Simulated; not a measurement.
# Si3N4 (P6_3/m): G0W0 against the exchange fraction of its start, part 2 of 2

Aim: G0W0 for Si3N4 (P6_3/m) as the exact-exchange fraction of the start is raised.

G0W0 on a series of starts, plane waves, PAW. Known limits of the many-body steps: not at the basis limit; coarse k mesh.

So far. Step 5 (Start PBE with 30 % exact exchange): Against the run with 3×3×4 mesh, 607 empty bands, screening to 150 eV, PAW set soft_1 files on PBE with 15 % exact exchange, the gap moves by +0.47 eV, while the start moved by +1.35 eV.

In doubt: masses and optical values from hybrid runs of this build are listed as unsure, which bears on the screening that GW takes from such a start.

## Step 6: Start PBE with 40 % exact exchange

This step: G0W0 on PBE with a share 0.4 of exact exchange, plane waves, PAW; PAW set soft_1.

File input.yaml:

```yaml
crystal:
  lattice:
    - [7.6044, 0.0, 0.0]
    - [-3.8022, 6.5856035805, 0.0]
    - [0.0, 0.0, 2.9063]
  atoms:
    - { symbol: Si, position: [0.768477, 0.174557, 0.25] }
    - { symbol: Si, position: [0.59392, 0.768477, 0.75] }
    - { symbol: Si, position: [0.825443, 0.59392, 0.25] }
    - { symbol: Si, position: [0.231523, 0.825443, 0.75] }
    - { symbol: Si, position: [0.40608, 0.231523, 0.25] }
    - { symbol: Si, position: [0.174557, 0.40608, 0.75] }
    - { symbol: "N", position: [0.0305, 0.33024, 0.25] }
    - { symbol: "N", position: [0.70026, 0.0305, 0.75] }
    - { symbol: "N", position: [0.66976, 0.70026, 0.25] }
    - { symbol: "N", position: [0.9695, 0.66976, 0.75] }
    - { symbol: "N", position: [0.29974, 0.9695, 0.25] }
    - { symbol: "N", position: [0.33024, 0.29974, 0.75] }
    - { symbol: "N", position: [0.6666666667, 0.3333333333, 0.25] }
    - { symbol: "N", position: [0.3333333333, 0.6666666667, 0.75] }
kpoints:
  mp_grid: { grid: [3, 3, 4] }
hamiltonian:
  xc: { exchange: pbe, correlation: pbe, exx: { coeff: 0.4 } }
  pseudopotentials: { kind: paw, paw: { folder: soft_1 } }
scf:
  occupations: { method: fixed }
gw:
  n_empty_bands: 607
  ecut_chi: 150.0
  qp_bands: [v4, c4]
  qp_kpoints: band_edges
  screening: { model: contour_deformation }
```

Run with:

```bash
dft run input.yaml --threads 2 --pin off --max-ram 92160MiB --backend cuda --events-out ev --progress --plain --runs-dir out --devices 1 --max-vram 13GiB
```

Numbers of over 12 decimals in the logs are rounded to 6 here.

The program printed:

```text
GPUs: using 1 of 1 available (devices: 1).
[...]
GPU FFT provider: cuFFT
GPU libraries: cuBLAS 13.8.2, cuFFT 12.4.0, cuSOLVER 12.3.4
Crystal: 14 atoms, lattice volume = 145.546 Å³
Basis set: ecut = 420 eV, 2823 PW (Γ)
Bands: 46, of which v1, the nominal top of the filled ones, is band 32 counted from 1 (31 counted from 0)
Symmetry: 12 space group operations
[...]
k-points: 9 of 36
[...]
0    35     14.7209    -7.7125    -4.0212   -11.6945  0.8692    14.6818    14.6818  root
     0    36     14.7209    -7.7125    -4.0212   -11.6945  0.8692    14.6818    14.6818  root
[...]
8    33     14.8000    -7.3900    -3.9997   -11.3060  0.8704    14.7163    14.7163  root
     8    34     14.8000    -7.3900    -3.9997   -11.3060  0.8704    14.7163    14.7163  root
     8    35     15.5628    -6.1444    -3.9031    -9.8785  0.8736    15.3940    15.3939  root
     8    36     15.5628    -6.1444    -3.9031    -9.8785  0.8736    15.3940    15.3939  root
[key lines of the parts left out:]
Free energy (F): -6909.936654 eV
Fermi energy:    6.088961 eV
```

Elapsed: 83 s, on 1 × NVIDIA H100 80GB HBM3 (shared by 6 runs) with 2 threads of AMD EPYC 7R13 (Zen 3), shared host; peak memory 2.2 GiB; 1.7 min of CPU time.

Numbers from this step:

```
bands summed                                 : 639
RPA ε∞ on this mesh (eigenvalues)            : 2.975, 2.975, 3.112
plane waves in the screening matrix          : 611
G0W0 gap on the mesh                         : 7.410 eV
k of the valence top                         : 0, 0, 0.25
k of the conduction bottom                   : 0, 0, 0
starting gap on the mesh                     : 7.976 eV
least direct G0W0 gap on the computed points : 7.559 eV
```

Against the run with 3×3×4 mesh, 607 empty bands, screening to 150 eV, PAW set soft_1 files on PBE with 30 % exact exchange, the gap moves by +0.29 eV, while the start moved by +0.91 eV.

## Step 7: Start PBE with 90 % exact exchange

This step: G0W0 on PBE with a share 0.9 of exact exchange, plane waves, PAW; PAW set soft_1.

input.yaml, as its differences from that of step 6:

```diff
@@ -23,3 +23,3 @@
 hamiltonian:
-  xc: { exchange: pbe, correlation: pbe, exx: { coeff: 0.4 } }
+  xc: { exchange: pbe, correlation: pbe, exx: { coeff: 0.9 } }
   pseudopotentials: { kind: paw, paw: { folder: soft_1 } }
```

The program printed:

```text
GPUs: using 1 of 1 available (devices: 1).
[...]
GPU FFT provider: cuFFT
GPU libraries: cuBLAS 13.8.2, cuFFT 12.4.0, cuSOLVER 12.3.4
Crystal: 14 atoms, lattice volume = 145.546 Å³
Basis set: ecut = 420 eV, 2823 PW (Γ)
Bands: 46, of which v1, the nominal top of the filled ones, is band 32 counted from 1 (31 counted from 0)
Symmetry: 12 space group operations
[...]
k-points: 9 of 36
[...]
0    35     16.6632    -7.2753    -3.4885    -9.4006  0.9032    15.3040    15.3001  root
     0    36     16.6632    -7.2753    -3.4885    -9.4006  0.9032    15.3040    15.3001  root
[...]
8    33     16.6488    -6.8047    -3.4834    -8.9613  0.9041    15.3257    15.3220  root
     8    34     16.6488    -6.8047    -3.4834    -8.9613  0.9041    15.3257    15.3220  root
     8    35     17.2776    -5.3603    -3.3428    -7.3918  0.9080    15.9699    15.9663  root
     8    36     17.2776    -5.3603    -3.3428    -7.3918  0.9080    15.9699    15.9663  root
[key lines of the parts left out:]
Free energy (F): -6921.860691 eV
Fermi energy:    3.247428 eV
```

Wall time 87 s (1 × NVIDIA H100 80GB HBM3 (shared by 6 runs) with 2 threads); peak memory 2.2 GiB.

Numbers from this step:

| Property | Result |
| --- | --- |
| bands summed | 639 |
| RPA ε∞ on this mesh (eigenvalues) | 2.363, 2.363, 2.438 |
| plane waves in the screening matrix | 611 |
| G0W0 gap on the mesh | 8.626 eV |
| k of the valence top | 0, 0, 0.25 |
| k of the conduction bottom | 0, 0, 0 |
| starting gap on the mesh | 12.64 eV |
| least direct G0W0 gap on the computed points | 8.759 eV |

Against the run with 3×3×4 mesh, 607 empty bands, screening to 150 eV, PAW set soft_1 files on PBE with 40 % exact exchange, the gap moves by +1.22 eV, while the start moved by +4.67 eV.

## Step 8: Start Hartree-Fock

This step: G0W0 on Hartree-Fock, plane waves, PAW; PAW set soft_1.

input.yaml, as its differences from that of step 7:

```diff
@@ -23,3 +23,3 @@
 hamiltonian:
-  xc: { exchange: pbe, correlation: pbe, exx: { coeff: 0.9 } }
+  xc: hf
   pseudopotentials: { kind: paw, paw: { folder: soft_1 } }
```

The program printed:

```text
GPUs: using 1 of 1 available (devices: 1).
[...]
GPU FFT provider: cuFFT
GPU libraries: cuBLAS 13.8.2, cuFFT 12.4.0, cuSOLVER 12.3.4
Crystal: 14 atoms, lattice volume = 145.546 Å³
Basis set: ecut = 420 eV, 2823 PW (Γ)
Bands: 46, of which v1, the nominal top of the filled ones, is band 32 counted from 1 (31 counted from 0)
Symmetry: 12 space group operations
[...]
k-points: 9 of 36
[...]
0    35     18.7989    -7.1701    -3.2387    -7.2006  0.9096    15.6093    15.5907  root
     0    36     18.7989    -7.1701    -3.2387    -7.2006  0.9096    15.6093    15.5907  root
[...]
8    33     18.8192    -6.6876    -3.2330    -6.6959  0.9104    15.6131    15.5945  root
     8    34     18.8192    -6.6876    -3.2330    -6.6959  0.9104    15.6131    15.5945  root
     8    35     19.3058    -5.0184    -3.0609    -5.0294  0.9154    16.2724    16.2559  root
     8    36     19.3058    -5.0184    -3.0609    -5.0294  0.9154    16.2724    16.2559  root
[key lines of the parts left out:]
Free energy (F): -6779.993085 eV
Fermi energy:    4.105547 eV
```

Elapsed: 85 s, on 1 × NVIDIA H100 80GB HBM3 (shared by 6 runs) with 2 threads; peak memory 2.1 GiB.

Numbers from this step:

```yaml
bands_summed: 639
rpa_eps_infinity_on_this_mesh_eigenvalues: 2.242, 2.242, 2.303
plane_waves_in_the_screening_matrix: 611
g0w0_gap_on_the_mesh: 8.758 eV
k_of_the_valence_top: 0, 0, 0.25
k_of_the_conduction_bottom: 0, 0, 0
starting_gap_on_the_mesh: 13.70 eV
least_direct_g0w0_gap_on_the_computed_points: 8.902 eV
```

Against the run with 3×3×4 mesh, 607 empty bands, screening to 150 eV, PAW set soft_1 files on PBE with 90 % exact exchange, the gap moves by +0.13 eV, while the start moved by +1.06 eV.

## Step 9: The series

All with 3×3×4 mesh, 607 empty bands, screening to 150 eV, PAW set soft_1 files. The hybrids mix exact exchange into PBE; the row at zero is PBE, and that at one is Hartree-Fock, without correlation. Times are wall times on 1 × NVIDIA H100 80GB HBM3 (shared by 6 runs) with 2 threads of AMD EPYC 7R13 (Zen 3), shared host, good to a factor of about two.

| exact-exchange fraction | starting gap (eV) | G0W0 gap (eV) | shift (eV) | mean RPA ε∞ | time |
| --- | --- | --- | --- | --- | --- |
| 0 | 4.39 | 6.13 | +1.73 | 4.08 | 19 s |
| 0.1 | 5.27 | 6.48 | +1.21 | 3.73 | 71 s |
| 0.15 | 5.72 | 6.65 | +0.93 | 3.58 | 72 s |
| 0.3 | 7.07 | 7.12 | +0.06 | 3.22 | 76 s |
| 0.4 | 7.98 | 7.41 | −0.57 | 3.02 | 83 s |
| 0.9 | 12.64 | 8.63 | −4.01 | 2.39 | 87 s |
| 1 | 13.70 | 8.76 | −4.94 | 2.26 | 85 s |

The parts of the quasiparticle energy at the two band edges (eV; QP = start + Σx + Σc − Vxc):

| run | edge | start | Σx | Σc | Vxc | Z | QP |
| --- | --- | --- | --- | --- | --- | --- | --- |
| PBE | valence top | 8.23 | -21.89 | 3.09 | -17.87 | 0.79 | 7.29 |
| PBE | conduction bottom | 12.62 | -7.16 | -4.52 | -12.48 | 0.83 | 13.42 |
| Hartree-Fock | valence top | 4.11 | -22.07 | 2.02 | -22.05 | 0.89 | 6.12 |
| Hartree-Fock | conduction bottom | 18.03 | -6.39 | -3.20 | -6.43 | 0.91 | 14.87 |

For a hybrid start, Vxc holds its share of exact exchange. Where G0W0 reorders the edges (Hartree-Fock), the two states listed lie further apart at the start than the starting gap.

## Step 10: What came out

```json
{
 "PBE": "start 4.39 eV, G0W0 6.13 eV",
 "PBE with 10 % exact exchange": "start 5.27 eV, G0W0 6.48 eV",
 "PBE with 15 % exact exchange": "start 5.72 eV, G0W0 6.65 eV",
 "PBE with 30 % exact exchange": "start 7.07 eV, G0W0 7.12 eV",
 "PBE with 40 % exact exchange": "start 7.98 eV, G0W0 7.41 eV",
 "PBE with 90 % exact exchange": "start 12.64 eV, G0W0 8.63 eV",
 "Hartree-Fock": "start 13.70 eV, G0W0 8.76 eV",
 "known limits": "not at the basis limit; coarse k mesh"
}
```

What this shows: From 0 to 1 the starting gap changes by +9.31 eV and the G0W0 gap by +2.63 eV, while the mean ε∞ goes from 4.08 to 2.26. The correction changes sign near 0.31, where start and G0W0 agree at about 7.15 eV; one over ε∞ there is 0.31. Bands and cutoff are finite, so the gap is not at the basis limit. The miss can reach some tenths of an eV and take either sign; the mesh is an error of its own. The 3×3×4 mesh is coarse for this cell (its supercell is 12 Å along the shortest edge). The RPA ε∞ on it, from the PBE start, is 3.99 and 4.26; such meshes misread the long-range screening, most where the gap is narrow. The program warns that the mesh is coarse for exact exchange, which bears on the hybrid start's gap.

[Paths, hosts, dates, memory and timing lines, banners, echoed tables and standing remarks are left out of the program output.]

[Logs are printed without paths, hosts, clocks, repeated set-up lines and the standing remarks that a program may print on its own settings, such as how far it seeks lower states.]

[Runs of the session that timed out or met a known fault of the program may be left out.]

[Cells called generated may have been cut or substituted from an entry of the Crystallography Open Database or the Materials Project.]

[Hosts, paths, dates, database ids (printed as entryN), source tags and the programs' standing remarks are cut or masked in the printed files.]
